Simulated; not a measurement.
# V_Li in LiTaF6 (R-3), charge +1, part 2 of 2

How does the lattice of LiTaF6 (R-3) respond to V_Li at charge +1, and which states lie at the filling edge? The model is a cell of 64 host atoms with 1 Li taken out.

Plane-wave PAW DFT, PBEsol; relaxation and single points of a defect supercell at fixed charge in a uniform background.

So far: Starting point; Relaxing the atoms, PBEsol.

### 3. Single point on the relaxed structure

Level of this step: plane-wave PAW DFT, PBEsol; single point of a charged defect supercell on the structure relaxed with PBEsol.

The relaxed structure is kept and the sampling changed to a 2×2×2 shifted mesh. This run also reports how far each state near the gap is spread, and the spin density at the nuclei.

The sampling is now a 2×2×2 shifted mesh.

Input file qp1_M2.point/input.yaml:

```yaml
crystal:
  checkpoint: "../qp1_M2.relax.run"
  host: checkpoint
total_charge: 1
basis:
  ecutwfc: 420
  xc_grid: 2
hamiltonian:
  xc: pbesol
kpoints:
  mp_grid: { grid: [2, 2, 2], shift: [0.5, 0.5, 0.5] }
magnetization:
  spin_polarized: true
  initial_magnetization: 2
  spin_locking: { lock_magnetization: hard }
scf:
  occupations: { method: fermi_dirac, width: 0.01 }
  max_iter: 100
output:
  forces: true
  eigenvalues: true
  charged_corrections:
    epsilon: 2.05
    static_epsilon: 6.02
    defect_position: [0.25, 0.75, 0.75]
  eigenstates: { localisation: true }
  populations: true
  efg: {}
checkpoint:
  read: "../qp1_M2.relax.run"
  write: "../qp1_M2.point.run"
  compress: false
  write_wavefunctions: false
  write_every: 100000
```

The run is started by

```bash
> dft run input.yaml --threads 4 --pin off --max-ram 6594MiB --backend cpu --events-out ev --progress --plain --runs-dir out
```

Numbers of over 12 decimals in the logs are rounded to 6 here.

Output:

```text
[...]
crystal.checkpoint: the structure is that of <dir>, a `relax` run, at its step 5: its result, under pbesol at a charge of 1 e; 63 atoms read, 0 with a starting moment; crystal.structure_sha256 for this input is
Ta: output.efg is read without spin–orbit coupling, which moves field gradients at and beside such atoms by some per cent and up to a factor of two; PAW files take it under magnetization.noncollinear and magnetization.spin_orbit
[...]
Crystal: 63 atoms, lattice volume = 974.976 Å³
Basis set: ecut = 420 eV, 19063 PW (Γ), exchange–correlation on 150×150×150 points (8 copies of the dense FFT grid, shifted against one another)
Bands: 294, of which v1, the nominal top of the filled ones, is band 230 counted from 1 (229 counted from 0)
Symmetry: 1 space group operations
[...]
k-points: 4 of 8 (time reversal used)
[...]
Stability of the state it starts from, as read at its close in the collinear treatment: not read negative (Ritz values of 1 − χ₀K, real part plus size of imaginary part, from 0.73 to 1.0, by its mixing steps under no symmetry); [...]
Starting moments: Σ|m| = 2 μB on 63 of 63 sites; this step starts from the density that it was given
[...]
iter 1 solved again at ethr=8.51e-5 eV; its pass at ethr=3.10e-3 eV (dr2=3.91e-1 eV) is discarded
[...]
SCF iter  18: F=-118359.022418 eV  HF=-118359.022418 eV  |F-HF|=2.33e-9  |Δ(HF+E_count)|=   2.27e-9  Δρ=4.11e-7 (↑3.50e-7 ↓4.11e-7)  dr2=2.79e-9  dr2_m=4.40e-10  M=2.000 μB ∫|m|=2.270 μB  ethr=1.55e-12  ⟨swp⟩=2.0  Hψ=3901  notcnv=0
SCF 1 converged in 18 iterations: F = -118359.022418 eV  dr2 = 2.79e-9
[...]
SCF converged after 18 iterations
[...]
Magnetization: 2.0000 μB (231.0000 up, 229.0000 down)
Absolute magnetization: 2.2701 μB (∫|ρ↑−ρ↓|, with the PAW one-centre terms)
[...]
Per-site moments (μB) at R_I (Å): [(-0.0002699, 0.835233), (-0.00552835, 0.773440), (0.037749, 0.787779), [... 60 left out ...]
Free energy (F): -118359.022418 eV
[...]
Internal energy: -118359.009371 eV  (E = F + TS)
E sigma→0 (E₀):  -118359.015895 eV
Entropy (-TS):   -0.013046 eV (-0.207 meV/atom)
Fermi energy:    -1.180519 (↑ 1.988170, ↓ -1.180519) eV
[...]
--- Forces (eV/Å), atoms counted from 1 ---
  atom   1  Li     0.00020684    -0.00027192     0.00025822
  atom   2  Ta     0.00946044     0.00881956    -0.00067066
  [... 15 atoms left out ...]
  atom  18  Ta     0.00084327     0.01238024     0.00196355
  [... 7 atoms left out ...]
  atom  26  F      0.02335759    -0.00976097     0.01636950
  atom  27  F     -0.02184334    -0.01645876     0.01710988
  atom  28  F     -0.00301147     0.02595241     0.01739290
  atom  29  F     -0.02396776     0.01098290    -0.01671838
  atom  30  F      0.02166415     0.01564053    -0.01834721
  atom  31  F      0.00378450    -0.02503570    -0.01621460
  [... 17 atoms left out ...]
  atom  49  Ta    -0.01208044     0.00437483    -0.00389602
  [... 7 atoms left out ...]
  atom  57  Ta    -0.00992181    -0.00907935     0.00250051
  [... 6 atoms left out ...]
  max |Σ_I F_I| component: 1.01e-5 eV/Å
--- PAW observables at the nuclei: V_zz in 10²¹ V/m², potentials from the cell's mean, atoms counted from 1 ---
  [... 2 lines on atoms farther from the defect left out ...]
  atom   2  Ta V_zz =    -5.323263   η = 0.0584   by run symmetry: allowed
            electrostatic potential = -14477.914797 V   contact ρ = 8144226.177378 e/Å³   contact ρ_s (e/Å³): all electrons -0.304469, valence -0.310276
  [... 30 lines on atoms farther from the defect left out ...]
  atom  18  Ta V_zz =    -5.357289   η = 0.0580   by run symmetry: allowed
[...]
atom  26  F  V_zz =    +0.400909   η = 0.1496   by run symmetry: allowed
[...]
atom  27  F  V_zz =    +0.394769   η = 0.1482   by run symmetry: allowed
[...]
atom  28  F  V_zz =    +0.393262   η = 0.1535   by run symmetry: allowed
[...]
atom  29  F  V_zz =    +0.396514   η = 0.1476   by run symmetry: allowed
[...]
atom  30  F  V_zz =    +0.392766   η = 0.1477   by run symmetry: allowed
[...]
atom  31  F  V_zz =    +0.397229   η = 0.1504   by run symmetry: allowed
[...]
atom  49  Ta V_zz =    -5.355047   η = 0.0579   by run symmetry: allowed
[...]
atom  57  Ta V_zz =    -5.323564   η = 0.0556   by run symmetry: allowed
[...]
--- Charged-cell corrections in eV (Makov–Payne, q = +1.000 e, ε = 2.050 of the electrons, 6.020 with the ions) ---
[...]
E_corr1          = +1.023001  (monopole, q²α_M/2εL)
  F Makov-Payne    = n/a  (the rows are of the electrons' constant alone; dft place-levels tells what screens the charge)
[...]
--- Band table (eV; the first three rows and the last of 8) ---
[...]
[... further k-points left out ...]
--- Löwdin populations: 63 sites ---
  site symbol       q [e]    m [muB]
     0     Li      2.2384    -0.0006
     1     Ta     10.9073    -0.0194
  [... 15 atoms left out ...]
    17     Ta     10.9073    -0.0194
  [... 7 atoms left out ...]
    25      F      7.3172     0.0926
    26      F      7.3170     0.0930
    27      F      7.3170     0.0930
    28      F      7.3171     0.0928
    29      F      7.3170     0.0932
    30      F      7.3171     0.0928
  [... 17 atoms left out ...]
    48     Ta     10.9073    -0.0194
  [... 7 atoms left out ...]
    56     Ta     10.9073    -0.0194
  [... 6 atoms left out ...]
  spilling = 0.003739 (of n_electrons = 460.000000)
```

The job ended after 4.1 min (4 threads of Arm Neoverse V2, shared host; peak memory 5.5 GiB; 15 min of CPU time).

Reading the cycles: dr2 is the Hartree energy of the density residual (eV), the measure of convergence; HF is the Harris–Foulkes estimate of the energy, which meets the free energy F at convergence.

Under PBEsol at a 2×2×2 shifted mesh the largest force component on this structure is 0.03 eV/Å.

States next to the filling edge at the first k-point, on the run's own zero (eigenstates.tsv). The participation number counts the atoms that a state is spread over, of 63; bands count from 0.

```
spin  band  energy (eV)  occupation  participation  largest share on  share
down   222       -1.284        1.00           26.4               F26   0.08
down   223       -1.284        1.00           26.3               F30   0.09
down   224       -1.253        1.00           35.7               F30   0.05
down   225       -1.194        0.80           24.1               F44   0.07
down   226       -1.194        0.80           24.3               F50   0.06
down   227       -1.190        0.72           29.8               F59   0.05
down   228       -1.115        0.00           23.9               F29   0.07
down   229       -1.115        0.00           24.6               F30   0.08
down   230       -1.111        0.00           30.7               F30   0.05
down   231        5.212        0.00           18.0              Ta25   0.11
down   232        5.222        0.00           14.3              Ta25   0.12
  up   225       -1.259        1.00           25.6               F28   0.06
  up   226       -1.259        1.00           25.8               F27   0.07
  up   227       -1.256        1.00           36.0               F27   0.04
  up   228       -1.241        1.00           23.6                F4   0.07
  up   229       -1.241        1.00           23.7               F44   0.07
  up   230       -1.235        1.00           33.1               F11   0.04
  up   231        5.209        0.00           18.0              Ta25   0.11
  up   232        5.219        0.00           14.3              Ta25   0.12
  up   233        5.219        0.00           14.1               Ta2   0.12
  up   234        5.228        0.00           15.8              Ta18   0.10
  up   235        5.277        0.00           15.0              Ta57   0.11
```

Löwdin populations of the atoms near the centre, and their excess over far atoms of the same element, which can also hold differences between inequivalent host sites (the log counts sites from 0):

```
atom  distance from the centre (Å)  electrons  excess
 F31                          2.05      7.317  -0.102
 F26                          2.05      7.317  -0.102
 F27                          2.05      7.317  -0.102
 F30                          2.05      7.317  -0.102
 F28                          2.06      7.317  -0.102
 F29                          2.06      7.317  -0.102
Ta18                          3.93     10.907   0.001
Ta49                          3.93     10.907   0.001
```

The largest moments in the atoms' spheres: F30 0.08, F27 0.08, F28 0.08, F31 0.08, F29 0.08, F26 0.08 μB.

Isotropic hyperfine couplings from the contact spin densities (Fermi contact term with core polarisation, no dipolar part), the largest:

```
atom  isotope  distance from the centre (Å)  contact spin density (e/Å³)  A (MHz)
 Ta2    181Ta                          3.93                       -0.304    -12.2
Ta57    181Ta                          3.93                       -0.304    -12.2
Ta18    181Ta                          3.93                       -0.304    -12.2
Ta41    181Ta                          3.93                       -0.304    -12.2
Ta49    181Ta                          3.93                       -0.304    -12.2
Ta10    181Ta                          3.94                       -0.304    -12.2
Ta25    181Ta                          6.81                       -0.109     -4.4
Ta33    181Ta                          6.81                       -0.109     -4.4
 F30      19F                          2.05                      0.00975      3.0
 F28      19F                          2.06                      0.00973      3.0
```

### 4. A twin run

The first relaxation is repeated from another random start, with a change in its input.

Input file qp1_M2.try1/input.yaml:

```yaml
crystal:
  lattice:
    - [2.78168807, 1.60600837, 4.54669953]
    - [-2.78168807, 1.60600837, 4.54669953]
    - [0.0, -3.21201669, 4.54669955]
  atoms:
    - { symbol: Li, position: [0.5, 0.5, 0.5] }
    - { symbol: Ta, position: [0.0, 0.0, 0.0] }
    - { symbol: F, position: [0.75164076, 0.24222292, 0.76398312] }
    - { symbol: F, position: [0.24222292, 0.76398312, 0.75164076] }
    - { symbol: F, position: [0.76398312, 0.75164076, 0.24222292] }
    - { symbol: F, position: [0.24835924, 0.75777708, 0.23601688] }
    - { symbol: F, position: [0.75777708, 0.23601688, 0.24835924] }
    - { symbol: F, position: [0.23601688, 0.24835924, 0.75777708] }
  supercell: [2, 2, 2]
  defects: [{ vacancy: 24 }]
total_charge: 1
basis:
  ecutwfc: 420
  xc_grid: 2
hamiltonian:
  xc: pbesol
kpoints:
  mp_grid: { grid: [1, 1, 1] }
magnetization:
  spin_polarized: true
  initial_magnetization: 2
  spin_locking: { lock_magnetization: hard }
scf:
  occupations: { method: fixed }
  max_iter: 100
output:
  forces: true
  charged_corrections:
    epsilon: 2.05
    static_epsilon: 6.02
    defect_position: [0.25, 0.75, 0.75]
relax:
  f_tol: 0.02
  max_steps: 40
  random_displacement: { amplitude: 0.2, seed: 4529 }
```

Output:

```text
[... repeated set-up lines and file paths are left out, and long positions are rounded to six places ...]
The last accepted step is kept in <dir> (removed where the run ends without a failure and the disk answers)
Engine: dft, aarch64-unknown-linux-gnu
Pseudopotentials: kind: paw
Pseudopotential: Li, paw, valence charge 3, recommended cutoff 420 eV (normal), Li.paw
Pseudopotential: Ta, paw, valence charge 13, recommended cutoff 420 eV (normal), Ta.paw
Pseudopotential: F, paw, valence charge 7, recommended cutoff 420 eV (normal), F.paw
Functional definition: PBEsol
  exchange = pbesol_x
  correlation = pbesol_c
Crystal: 63 atoms, lattice volume = 974.976 Å³
Basis set: ecut = 420 eV, 19063 PW (Γ), exchange–correlation on 150×150×150 points (8 copies of the dense FFT grid, shifted against one another)
Bands: 294, of which v1, the nominal top of the filled ones, is band 230 counted from 1 (229 counted from 0)
Symmetry: 1 space group operations
k-points: 1
Non-local potential: Li, projectors of the file, l = 0: 3, l = 1: 2, l = 2: 1
Non-local potential: Ta, projectors of the file, l = 0: 3, l = 1: 2, l = 2: 2, l = 3: 1
Non-local potential: F, projectors of the file, l = 0: 2, l = 1: 2, l = 2: 1
PAW form: soft (Blöchl's): semilocal exchange-correlation on the pseudo side does not see the compensation charge
PAW frozen core: Ta, regenerated for the run's functional, and the local potential with it (the file was generated under x = pbe(κ = 0.804, μ = 0.219515), c = pbe(β = 0.066725))
PAW frozen core: F, regenerated for the run's functional, and the local potential with it (the file was generated under x = pbe(κ = 0.804, μ = 0.219515), c = pbe(β = 0.066725))
PAW one-centre angular grid: Li, 110 points (default); XC on 64 Gauss nodes
[...]
SCF iter  94: F=-118343.265378 eV  HF=-118343.281653 eV  |F-HF|=1.63e-2  |Δ(HF+E_count)|=   1.65e-5  Δρ=1.36e-3 (↑1.46e-5 ↓1.36e-3)  dr2=1.90e-2  dr2_m=4.13e-3  M=2.000 μB ∫|m|=2.228 μB  β_m=0.50  ethr=2.62e-6  ⟨swp⟩=1.0  Hψ=474  notcnv=0  defer=112
SCF iter  95: F=-118343.211555 eV  HF=-118343.282153 eV  |F-HF|=7.06e-2  |Δ(HF+E_count)|=   5.00e-4  Δρ=2.83e-3 (↑5.03e-5 ↓2.83e-3)  dr2=8.31e-2  dr2_m=1.77e-2  M=2.000 μB ∫|m|=2.228 μB  β_m=0.08  ethr=2.62e-6  ⟨swp⟩=1.0  Hψ=474  notcnv=0  defer=112  recentre
SCF iter  96: F=-118340.562237 eV  HF=-118343.293865 eV  |F-HF|=2.73e0  |Δ(HF+E_count)|=   1.17e-2  Δρ=1.67e-2 (↑6.60e-5 ↓1.67e-2)  dr2=3.14e0  dr2_m=6.17e-1  M=2.000 μB ∫|m|=2.287 μB  β_m=0.33  ethr=2.62e-6  ⟨swp⟩=1.0  Hψ=474  notcnv=0  defer=112  recentre
SCF iter  97: F=-118340.513216 eV  HF=-118343.295411 eV  |F-HF|=2.78e0  |Δ(HF+E_count)|=   1.55e-3  Δρ=1.71e-2 (↑8.08e-5 ↓1.71e-2)  dr2=3.24e0  dr2_m=6.50e-1  M=2.000 μB ∫|m|=2.289 μB  β_m=0.21  ethr=2.62e-6  ⟨swp⟩=2.0  Hψ=509  notcnv=0  defer=112  recentre
SCF iter  98: F=-118343.151470 eV  HF=-118343.282254 eV  |F-HF|=1.31e-1  |Δ(HF+E_count)|=   1.32e-2  Δρ=3.75e-3 (↑3.06e-5 ↓3.75e-3)  dr2=1.52e-1  dr2_m=3.13e-2  M=2.000 μB ∫|m|=2.229 μB  β_m=0.06  ethr=2.62e-6  ⟨swp⟩=1.0  Hψ=1143  notcnv=0  recentre
SCF iter  99: F=-118342.667945 eV  HF=-118343.281780 eV  |F-HF|=6.14e-1  |Δ(HF+E_count)|=   4.74e-4  Δρ=8.54e-3 (↑1.59e-5 ↓8.54e-3)  dr2=7.21e-1  dr2_m=1.63e-1  M=2.000 μB ∫|m|=2.240 μB  β_m=0.01  ethr=2.62e-6  ⟨swp⟩=1.0  Hψ=1070  notcnv=0  recentre
SCF iter 100: F=-118341.879271 eV  HF=-118343.281684 eV  |F-HF|=1.40e0  |Δ(HF+E_count)|=   9.69e-5  Δρ=1.22e-2 (↑1.47e-5 ↓1.22e-2)  dr2=1.62e0  dr2_m=3.30e-1  M=2.000 μB ∫|m|=2.262 μB  β_m=0.00  ethr=2.62e-6  ⟨swp⟩=1.0  Hψ=1070  notcnv=0  recentre
Error: did not converge after 100 iterations: dr2 = 1.62e0 (threshold 1.00e-5), under the density mixer `msr1`, which `scf.mixing.algorithm: auto` chose by the deck's other keys (a typed `msr1` with `scf.mixing.negative_modes: turned` turns such directions [...]
```

Elapsed: 87 s, on 4 threads; peak memory 1.6 GiB.

Residual by cycle:

cycle, log10 residual and a bar from the least value:
```
        1        2.0 ##############################
       10        0.7 ###################
       19       -0.1 #############
       28        0.2 ###############
       37       -0.9 ######
       46       -0.9 ######
       55        0.3 ###############
       64       -1.3 ###
       73       -1.5 #
       82        0.3 ################
       91       -1.7 
      100        0.2 ###############
```

No converged result was reached; the numbers in the log don't describe the system.

After 100 cycles the residual stands at 1.6, against 0.090 at cycle 51 and a least value of 0.012. The cap of 100 cycles in the input ended the loop.

The program's message: “Error: did not converge after 100 iterations: dr2 = 1.62e0 (threshold 1.00e-5), under the density mixer `msr1`, which `scf.mixing.algorithm: auto` chose by the deck's other keys (a typed `msr1` with ` …”

What was changed: another random start.

From the caveats of place-levels on the PBEsol run of this state at a 2×2×2 shifted mesh, each cut to its opening words:

- charge +1 (2 μB): how wide its charge is, is not read beside other atoms or cores, and a band state would take no correction
- charge +1 (2 μB): a band-filling correction moves a carrier to the host's band edge, which changes its energy by -0.218 eV

### 5. What came out

| Quantity | Value |
| --- | --- |
| charge | +1 |
| total moment | 2.00 μB, locked in the input |
| energy gained in the first finished relaxation of this state as set up | 0.97 eV, from the randomly displaced start |
| largest displacement from the ideal sites | 0.03 Å |
| atoms nearest to the centre | F 2.05, F 2.05, F 2.05, F 2.05, F 2.06, F 2.06 Å |
| states at the filling edge | filled in part |
| largest moment in an atom's sphere | 0.08 μB on F30; 5 others come within a tenth of that |

In words: At charge +1 the cell relaxes by 0.97 eV from its start (a figure that depends in part on that start) in its first finished relaxation; after the last one (PBEsol) atoms stand up to 0.03 Å from the ideal sites. place-levels (PBEsol) holds charge +1 at 2 μB (lowest) and 0 μB (0.03 eV over the lowest), and puts (+1/0) at 0.00 eV (with band filling) above the valence top, with a gap of 6.35 eV. The energy fell by 0.971 eV from the randomly displaced start; against the sites as typed, F43 ends farthest off, by 0.03 Å, once the mean shift is taken out. Under PBEsol at a 2×2×2 shifted mesh, some levels at the filling edge are filled in part, under a smearing of 0.01 eV. Under PBEsol at a 2×2×2 shifted mesh, the place-levels run that reads this state adds a band-filling term of -0.22 eV, which it does where it finds carriers beyond a band edge of the host. Under PBEsol the spin or a carrier reads as spread out; as far as it is, those hyperfine couplings shrink as the cell grows and aren't those of a centre alone. What this leaves open: PBEsol makes the gap too small and tends to spread out bound carriers; spin–orbit coupling, which can matter with heavy atoms, is left out.

[Logs are printed without paths, hosts, clocks, repeated set-up lines and the standing remarks that a program may print on its own settings, such as how far it seeks lower states.]

[Hosts, paths, dates, database ids (printed as entryN), source tags and the programs' standing remarks are cut or masked in the printed files.]

[A defect's name tells the site on which it was built; relaxed atoms can leave that site.]

[For some hosts the program warned that the k-mesh of the response run may be too coarse for force constants and the static dielectric constant; such warnings are not shown here.]
